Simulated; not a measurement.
**Mg_i (4-fold void) in MgF2 (P4_2/mnm): charge-transition levels and formation energies**

Wanted: the transition levels of a self-interstitial in MgF2 (P4_2/mnm), from a cell of 72 host atoms with 1 Mg put in.

Method: place-levels on PBEsol runs: charge-transition levels and formation energies with image-charge correction and potential alignment at the atomic sites; PAW set soft_1.

## (1) The structure

The cell holds 73 atoms: 25 Mg and 48 F. Cell: a = 9.279 Å, b = 9.279 Å, c = 9.191 Å, α = 90.0°, β = 90.0°, γ = 90.0°. It derives from MgF2 (space group P4_2/mnm). Nearest the centre at fractional (0.000, 0.250, 0.250): Mg73 at 0.00 Å, F6 at 1.84 Å, F45 at 1.84 Å, F40 at 1.84 Å, F11 at 1.84 Å, Mg26 at 2.44 Å, Mg8 at 2.44 Å, Mg37 at 2.44 Å.

Structure file:

```xyz
73
Lattice="9.2787 0.0000 0.0000 0.0000 9.2787 0.0000 0.0000 0.0000 9.1909" Properties=species:S:1:pos:R:3 pbc="T T T"
Mg    2.3197    2.3197    1.5318
Mg    0.0000    0.0000    0.0000
F     3.2315    3.2315    0.0000
F     3.7276    0.9118    1.5318
F     1.4079    1.4079    0.0000
F     0.9118    3.7276    1.5318
Mg    2.3197    2.3197    4.5955
Mg    0.0000    0.0000    3.0636
F     3.2315    3.2315    3.0636
F     3.7276    0.9118    4.5955
F     1.4079    1.4079    3.0636
F     0.9118    3.7276    4.5955
Mg    2.3197    2.3197    7.6591
Mg    0.0000    0.0000    6.1273
F     3.2315    3.2315    6.1273
F     3.7276    0.9118    7.6591
F     1.4079    1.4079    6.1273
F     0.9118    3.7276    7.6591
Mg    2.3197    6.9591    1.5318
Mg    0.0000    4.6394    0.0000
F     3.2315    7.8709    0.0000
F     3.7276    5.5512    1.5318
F     1.4079    6.0472    0.0000
F     0.9118    8.3669    1.5318
Mg    2.3197    6.9591    4.5955
Mg    0.0000    4.6394    3.0636
F     3.2315    7.8709    3.0636
F     3.7276    5.5512    4.5955
F     1.4079    6.0472    3.0636
F     0.9118    8.3669    4.5955
Mg    2.3197    6.9591    7.6591
Mg    0.0000    4.6394    6.1273
F     3.2315    7.8709    6.1273
F     3.7276    5.5512    7.6591
F     1.4079    6.0472    6.1273
F     0.9118    8.3669    7.6591
Mg    6.9591    2.3197    1.5318
Mg    4.6394    0.0000    0.0000
F     7.8709    3.2315    0.0000
F     8.3669    0.9118    1.5318
F     6.0472    1.4079    0.0000
F     5.5512    3.7276    1.5318
Mg    6.9591    2.3197    4.5955
Mg    4.6394    0.0000    3.0636
F     7.8709    3.2315    3.0636
F     8.3669    0.9118    4.5955
F     6.0472    1.4079    3.0636
F     5.5512    3.7276    4.5955
Mg    6.9591    2.3197    7.6591
Mg    4.6394    0.0000    6.1273
F     7.8709    3.2315    6.1273
F     8.3669    0.9118    7.6591
F     6.0472    1.4079    6.1273
F     5.5512    3.7276    7.6591
Mg    6.9591    6.9591    1.5318
Mg    4.6394    4.6394    0.0000
F     7.8709    7.8709    0.0000
F     8.3669    5.5512    1.5318
F     6.0472    6.0472    0.0000
F     5.5512    8.3669    1.5318
Mg    6.9591    6.9591    4.5955
Mg    4.6394    4.6394    3.0636
F     7.8709    7.8709    3.0636
F     8.3669    5.5512    4.5955
F     6.0472    6.0472    3.0636
F     5.5512    8.3669    4.5955
Mg    6.9591    6.9591    7.6591
Mg    4.6394    4.6394    6.1273
F     7.8709    7.8709    6.1273
F     8.3669    5.5512    7.6591
F     6.0472    6.0472    6.1273
F     5.5512    8.3669    7.6591
Mg    0.0000    2.3197    2.2977
```

Known beforehand: the electronic dielectric constant, (2.03, 2.03, 2.06), and the static one, (5.73, 5.73, 4.84), from a response run on this crystal (DFPT, PBEsol) at that run's own cell.

The cell's shortest repeat is 9.2 Å.

## (2) The runs of each charge state

A transition level is the Fermi level at which two charge states cost the same, so each charge needs its own total energy, at its own relaxed structure.

Random displacements of about 0.05 Å break the site symmetry at the start, so that the relaxation can reach a distorted minimum if there is one. Forces are taken at one point at (¼, ¼, ¼). The cell holds 1 electron more than the neutral one, with a uniform background that keeps it neutral on the whole. The electron count is odd, so at least one spin is unpaired; this run locks the moment at 1 μB.

The sampling was tested on the host first: at the k-points planned (1x1x1 shifted 0.25 0.25 0.25) its energy lies 0.000 eV an atom from the dense-mesh value, under the bound of 0.02 eV set for this test; that bounds the host's error, not the defect's.

One of the inputs; charge, spin and start change from state to state.

Input file qm1_M1.relax/input.yaml:

```yaml
crystal:
  lattice:
    - [4.63936861, 0.0, 0.0]
    - [0.0, 4.63936861, 0.0]
    - [0.0, 0.0, 3.06364118]
  atoms:
    - { symbol: Mg, position: [0.5, 0.5, 0.5] }
    - { symbol: Mg, position: [0.0, 0.0, 0.0] }
    - { symbol: F, position: [0.69653738, 0.69653738, 0.0] }
    - { symbol: F, position: [0.80346262, 0.19653738, 0.5] }
    - { symbol: F, position: [0.30346262, 0.30346262, 0.0] }
    - { symbol: F, position: [0.19653738, 0.80346262, 0.5] }
  supercell: [2, 2, 3]
  defects: [{ interstitial: { symbol: Mg, position: [0.0, 0.25, 0.25] } }]
total_charge: -1
basis:
  ecutwfc: 420
  xc_grid: 2
hamiltonian:
  xc: pbesol
  pseudopotentials: { kind: paw, paw: { folder: soft_1 }, xc_functional: pbe }
kpoints:
  mp_grid: { grid: [1, 1, 1], shift: [0.25, 0.25, 0.25] }
magnetization:
  spin_polarized: true
  initial_magnetization: 1
  spin_locking: { lock_magnetization: hard }
scf:
  occupations: { method: fixed }
  max_iter: 60
output:
  forces: true
  charged_corrections: { epsilon: [2.03, 2.03, 2.06], static_epsilon: [5.73, 5.73, 4.84] }
relax:
  f_tol: 0.02
  max_steps: 80
  random_displacement: { amplitude: 0.05, seed: 7787 }
checkpoint:
  write: "../qm1_M1.relax.run"
  compress: false
  write_wavefunctions: true
  write_every: 100000
```

Started as:

```console
dft run input.yaml --threads 8 --pin off --max-ram 15073MiB --backend cpu --events-out ev --progress --plain --runs-dir out
```

The relaxed structure is kept and the sampling changed to a 2×2×2 shifted mesh.

The run of this state that the levels use, under PBEsol:

Input file qm1_M1.point/input.yaml:

```yaml
crystal:
  checkpoint: "../qm1_M1.relax.run"
  host: checkpoint
total_charge: -1
basis:
  ecutwfc: 420
  xc_grid: 2
hamiltonian:
  xc: pbesol
  pseudopotentials: { kind: paw, paw: { folder: soft_1 }, xc_functional: pbe }
kpoints:
  mp_grid: { grid: [2, 2, 2], shift: [0.5, 0.5, 0.5] }
magnetization:
  spin_polarized: true
  initial_magnetization: 1
  spin_locking: { lock_magnetization: hard }
scf:
  occupations: { method: fermi_dirac, width: 0.01 }
  max_iter: 60
output:
  forces: true
  eigenvalues: true
  charged_corrections:
    epsilon: [2.03, 2.03, 2.06]
    static_epsilon: [5.73, 5.73, 4.84]
    defect_position: [0.0, 0.25, 0.25]
  eigenstates: { localisation: true }
  populations: true
  efg: {}
checkpoint:
  read: "../qm1_M1.relax.run"
  write: "../qm1_M1.point.run"
  compress: false
  write_wavefunctions: false
  write_every: 100000
```

Relaxations under PBEsol at one point at (¼, ¼, ¼); times on 8 threads of Arm Neoverse V1, shared host:

```csv
charge,moment (μB),occupations,outcome,steps,largest displacement against the far atoms (Å),time
−1,1,fixed,converged,35,1.46,8.1 min
0,0,fixed,converged,36,1.40,4 min
+1,1,fixed,converged,8,0.77,1.8 min
+2,0,fixed,converged,8,0.76,55 s
```

Single points under PBEsol at a 2×2×2 shifted mesh; times on 8 threads of Arm Neoverse V1, shared host:

```csv
charge,moment (μB),occupations,outcome,time
−1,1,fermi-dirac,converged,2.2 min
0,0,fermi-dirac,converged,48 s
+1,1,fermi-dirac,converged,1.8 min
+2,0,fermi-dirac,converged,44 s
```

Distances (Å) from Mg73 to the nearest atoms after relaxation with PBEsol:

```csv
charge,moment (μB),1.,2.,3.,4.,5.,6.
−1,1,F 1.89,F 1.99,F 2.00,F 2.18,Mg 2.82,Mg 2.83
0,0,F 1.89,F 1.99,F 1.99,F 2.16,Mg 2.85,Mg 2.85
+1,1,F 1.89,F 1.89,F 2.01,F 2.01,F 2.01,F 2.01
+2,0,F 1.88,F 1.88,F 1.99,F 1.99,F 1.99,F 1.99
```

## (3) Placing the levels, PBEsol

A charged cell interacts with its images and the background, and its potential has another zero than the host's. place-levels removes the first by a point-charge model, screened by the static dielectric constant since the ions have relaxed around the charge, and the second by comparing potentials at atoms far from the defect.

The host is a run of the defect-free crystal in the same cutoffs, grids and k-points, so that basis and sampling errors cancel in part in the differences. Its band edges come from a run of the primitive cell that searches the zone for them. The host is run in a cell of 18 atoms on a matching mesh. Chemical potentials are energies per atom of Mg (hcp), run with the same functional and cutoff.

Input file levels.point.yaml:

```yaml
host:
  run: host.point.run
  levels_from: { run: edges.point.run }
states: [qm1_M1.point.run, q0.point.run, qp1_M1.point.run, qp2.point.run]
geometry_from:
  qm1_M1.point.run: qm1_M1.relax.run
  q0.point.run: q0.relax.run
  qp1_M1.point.run: qp1_M1.relax.run
  qp2.point.run: qp2.relax.run
  host.point.run: host.relax.run
chemical_potentials:
  Mg:
    energy: -1912.054729
    dataset: "<sha256 of the dataset>"
epsilon: [2.03, 2.03, 2.06]
static_epsilon: [5.73, 5.73, 4.84]
vertical:
  - { from: qm1_M1.point.run, to: qm1_M1.point_neutral.run }
  - { from: qp1_M1.point.run, to: qp1_M1.point_neutral.run }
  - { from: qp2.point.run, to: qp2.point_neutral.run }
```

Started as:

```console
dft place-levels levels.point.yaml -- --threads 8 --pin off --max-ram 15073MiB
```

Numbers of over 12 decimals in the logs are rounded to 6 here.

Output:

```text
[... repeated set-up lines and file paths are left out, and long positions are rounded to six places ...]
(+2/+1) 6.160 eV above the valence edge, 0.727 eV under the conduction edge
(+1/0) 6.333 eV above the valence edge, 0.554 eV under the conduction edge
(0/-1) 6.944 eV above the valence edge (+7.890 eV without the band-filling correction), in the conduction band
formation energy of charge +2: -7.523 eV with the Fermi level at the valence edge
formation energy of charge +1: -1.363 eV with the Fermi level at the valence edge
formation energy of charge 0: +4.970 eV with the Fermi level at the valence edge
formation energy of charge -1: +11.915 eV with the Fermi level at the valence edge
vertical -1 to 0: no energy, since no alignment is typed
  the change from vertical[0].from (qm1_M1.point.run) to vertical[0].to (qm1_M1.point_neutral.run): by its potential at epsilon [2.03, 2.03, 2.06] it stands at 0.804 0.726 0.322, with an rms radius of about 5.4 Å (3.0 3.1 3.2 Å across the planes of the cell's [...]
vertical +1 to 0: no energy, since no alignment is typed
  the change from vertical[1].from (qp1_M1.point.run) to vertical[1].to (qp1_M1.point_neutral.run): by its potential at epsilon [2.03, 2.03, 2.06] it stands at 0.000 0.250 0.331, with an rms radius of about 5.1 Å (2.8 3.1 2.9 Å across the planes of the cell's [...]
vertical +2 to 0: no energy, since no alignment is typed
  the change from vertical[2].from (qp2.point.run) to vertical[2].to (qp2.point_neutral.run): by its potential at epsilon [2.03, 2.03, 2.06] it stands at 1.000 0.250 0.168, with an rms radius of about 5.1 Å (3.1 2.8 2.9 Å across the planes of the cell's [...]
  edges by pbesol of host.levels_from (edges.point.run), its mesh sampled to repeats of 27.57 Å (the valence edge +0.099 eV and the conduction edge -0.585 eV from those of the host's own run), gap 6.887 eV; the host is sampled to repeats of 26.12 Å
  the defect's cells are sampled to repeats of 26.12 Å, like sampling
  charge +2: -86354.7602 eV with its correction of +1.991 eV, at epsilon [5.73, 5.73, 4.84], aligned at sites: +0.1815 eV, mean over 36 atomic sites at or beyond 4.60 Å from the defect at [0.0000, 0.2500, 0.2500], with +0.000000 for the charge's moments and [...]
  charge +1: -86346.3947 eV with its correction of +0.690 eV, at epsilon [5.73, 5.73, 4.84], aligned at sites: +0.2828 eV, mean over 36 atomic sites at or beyond 4.60 Å from the defect at [0.0000, 0.2500, 0.2500], with -0.000000 for the charge's moments and [...]
  charge 0: +0.000 eV for its dipole among its images, +0.000 omitted
  charge -1: -86327.7610 eV with its correction of +0.032 eV, at epsilon [5.73, 5.73, 4.84], aligned at sites: +0.3751 eV, mean over 36 atomic sites at or beyond 4.60 Å from the defect at [0.0000, 0.2500, 0.2500], with +0.000000 for the charge's moments and [...]
  of states[3] (qp2.point.run): it parts from the run at its places by a charge that spreads by about 3.1 Å along one vector (1.6 Å or more is wide), by its potential at epsilon [2.03, 2.03, 2.06], taken for that of held ions (one typed too small widens it), [...]
  of states[2] (qp1_M1.point.run): it parts from the run at its places by a charge that spreads by about 3.1 Å along one vector (1.6 Å or more is wide), by its potential at epsilon [2.03, 2.03, 2.06], taken for that of held ions (one typed too small widens [...]
  of states[1] (q0.point.run): its displacements don't fall off away from the defect: farther atoms stand 0.065 Å off the host's places. [...]
  of states[0] (qm1_M1.point.run): it parts from the run at its places by a charge that spreads by about 3.2 Å along one vector (1.6 Å or more is wide), by its potential at epsilon [2.03, 2.03, 2.06], taken for that of held ions (one typed too small widens [...]
  of vertical[0].from (qm1_M1.point.run): its displacements don't fall off away from the defect: farther atoms stand 0.075 Å off the host's places. [...]
  of vertical[0].to (qm1_M1.point_neutral.run): its displacements don't fall off away from the defect: farther atoms stand 0.075 Å off the host's places. [...]
  of vertical[1].from (qp1_M1.point.run): its displacements don't fall off away from the defect: farther atoms stand 0.057 Å off the host's places. [...]
  of vertical[1].to (qp1_M1.point_neutral.run): its displacements don't fall off away from the defect: farther atoms stand 0.057 Å off the host's places. [...]
  of vertical[2].from (qp2.point.run): its displacements don't fall off away from the defect: farther atoms stand 0.057 Å off the host's places. [...]
  of vertical[2].to (qp2.point_neutral.run): its displacements don't fall off away from the defect: farther atoms stand 0.057 Å off the host's places. [...]
```

Wall time 0.53 s (8 threads of Arm Neoverse V1, shared host).

Under PBEsol the gap is 6.89 eV, (+2/+1) 6.16, (+1/0) 6.33, (0/−1) 6.94 (outside the gap) (with band filling) eV.

Levels between the charges placed, in eV above the valence top:

```csv
,gap (eV),(+2/+1),(+1/0),(0/−1)
PBEsol,6.89,6.16,6.33,6.94
```

Corrections by state:

```csv
charge,moment (μB),image terms and alignment (eV),band filling (eV),ε used,"over the lowest of its charge, as the program ranks them, band filling apart (eV)"
+2,0.0,1.991,-,"principal values (4.84, 5.73, 5.73)",0.000
+1,1.0,0.690,-,"principal values (4.84, 5.73, 5.73)",0.000
0,0.0,0.000,-,-,0.000
−1,1.0,0.032,-0.946,"principal values (4.84, 5.73, 5.73)",0.000
```

The charged structures listed were also run neutral, and place-levels reads from each pair, by the potential or the spins, how wide the charge is by which they differ; that can be the carrier of either run.

```csv
charge,rms radius (Å),spread where it is widest against the cell (Å),wide from (Å),reading
+2,5.1,3.09,1.61,wide
+1,5.1,3.11,1.61,wide
−1,5.4,3.24,1.59,wide
```

The neutral runs of these pairs need not share the spin of the lowest neutral state, and very wide values only mean spread over the cell.

From the program's caveats on the states, each cut to its opening words:

- charge +2, +1 (1 μB): it parts from the run at its places by a charge that spreads by about 3.1 Å along one vector (1.6 Å or more is wide), by its potential at epsilon [2.03, 2.03, [...]
- charge +2, +1 (1 μB): its displacements don't fall off away from the defect: farther atoms stand 0.057 Å off the host's places
- charge +1 (1 μB): flagged: stability check not made
- charge 0: its displacements don't fall off away from the defect: farther atoms stand 0.065 Å off the host's places
- charge −1 (1 μB): it parts from the run at its places by a charge that spreads by about 3.2 Å along one vector (1.6 Å or more is wide), by its potential at epsilon [2.03, 2.03, [...]
- charge −1 (1 μB): a band-filling correction moves a carrier to the host's band edge, which changes its energy by -0.946 eV
- charge −1 (1 μB): its alignment with the host at atomic sites is doubtful: the mean over the far sites moves by -0.0913 eV from their farther parts to their nearer, more than [...]
- charge −1 (1 μB): its displacements don't fall off away from the defect: farther atoms stand 0.075 Å off the host's places

The host's formation energy from the elements is -3.531 eV per atom; it sets how far the chemical potentials can move.

Limit set by the element alone; other compounds of these elements are not counted. Chemical potentials from the elements' reference states: F 0.00 eV, Mg -10.59 eV. Formation energies (F-rich), with the Fermi level at the valence top and at the conduction bottom (gap 6.89 eV):

```csv
charge,at valence top (eV),at conduction bottom (eV),correction included (eV)
+2,3.07,16.84,1.99
+1,9.23,16.12,0.69
0,15.56,15.56,0.00
−1,22.51,15.62,-0.91
```

```csv
Fermi level (eV),lowest formation energy (eV)
0.00,3.07
0.63,4.32
1.25,5.57
1.88,6.82
2.50,8.07
3.13,9.33
3.76,10.59
4.38,11.84
5.01,13.09
5.64,14.34
6.26,15.49
6.89,15.56
```

Limit set by the element alone; other compounds of these elements are not counted. Chemical potentials from the elements' reference states: Mg 0.00 eV, F -5.30 eV. Formation energies (Mg-rich), with the Fermi level at the valence top and at the conduction bottom (gap 6.89 eV):

```csv
charge,at valence top (eV),at conduction bottom (eV),correction included (eV)
+2,-7.52,6.25,1.99
+1,-1.36,5.52,0.69
0,4.97,4.97,0.00
−1,11.91,5.03,-0.91
```

| Fermi level (eV) | lowest formation energy (eV) |
| --- | --- |
| 0.00 | -7.52 |
| 0.63 | -6.27 |
| 1.25 | -5.02 |
| 1.88 | -3.77 |
| 2.50 | -2.52 |
| 3.13 | -1.27 |
| 3.76 | 0.00 |
| 4.38 | 1.25 |
| 5.01 | 2.50 |
| 5.64 | 3.75 |
| 6.26 | 4.90 |
| 6.89 | 4.97 |

## (4) The same at the relaxations' own k-points

The relaxations' own energies give the levels at their sampling, for comparison.

Input file levels.relax_mesh.yaml:

```yaml
host:
  run: host.relax.run
  levels_from: { run: edges.relax.run }
states: [qm1_M1.relax.run, q0.relax.run, qp1_M1.relax.run, qp2.relax.run]
chemical_potentials:
  Mg:
    energy: -1912.054729
    dataset: "<sha256 of the dataset>"
```

Started as:

```console
dft place-levels levels.relax_mesh.yaml -- --threads 8 --pin off --max-ram 15073MiB
```

Output:

```text
(+2/+1) 6.161 eV above the valence edge, 0.727 eV under the conduction edge
(+1/0) 6.333 eV above the valence edge, 0.554 eV under the conduction edge
[...]
formation energy of charge +2: -7.523 eV with the Fermi level at the valence edge
formation energy of charge +1: -1.363 eV with the Fermi level at the valence edge
formation energy of charge 0: +4.970 eV with the Fermi level at the valence edge
formation energy of charge -1: +11.915 eV with the Fermi level at the valence edge
  edges by pbesol of host.levels_from (edges.relax.run), its mesh sampled to repeats of 27.57 Å (the valence edge +0.099 eV and the conduction edge -0.585 eV from those of the host's own run), gap 6.887 eV; the host is sampled to repeats of 13.06 Å
[... the lines on each state left out ...]
```

Wall time 0.17 s (8 threads).

Levels between neighbouring charges, in eV above the valence top:

```csv
,gap (eV),(+2/+1),(+1/0),(0/−1)
"one point at (¼, ¼, ¼)",6.89,6.16,6.33,6.94
a 2×2×2 shifted mesh,6.89,6.16,6.33,6.94
```

Going from one point at (¼, ¼, ¼) to a 2×2×2 shifted mesh moves the levels that carry no band-filling term by up to 0.00 eV and formation energies against the elements by up to 0.00 eV; band-filling terms, which differ between samplings, are in these energies.

(Part 1 of 2 ends here.)

[Logs are printed without paths, hosts, clocks, repeated set-up lines and the standing remarks that a program may print on its own settings, such as how far it seeks lower states.]

[Hosts, paths, dates, database ids (printed as entryN), source tags and the programs' standing remarks are cut or masked in the printed files.]

[Where a table of states has a column of steps, it counts the stored structures, which are thinned; the runs took as many ionic steps or more.]

[A defect's name tells the site on which it was built; relaxed atoms can leave that site.]

[For some hosts the program warned that the k-mesh of the response run may be too coarse for force constants and the static dielectric constant; such warnings are not shown here.]
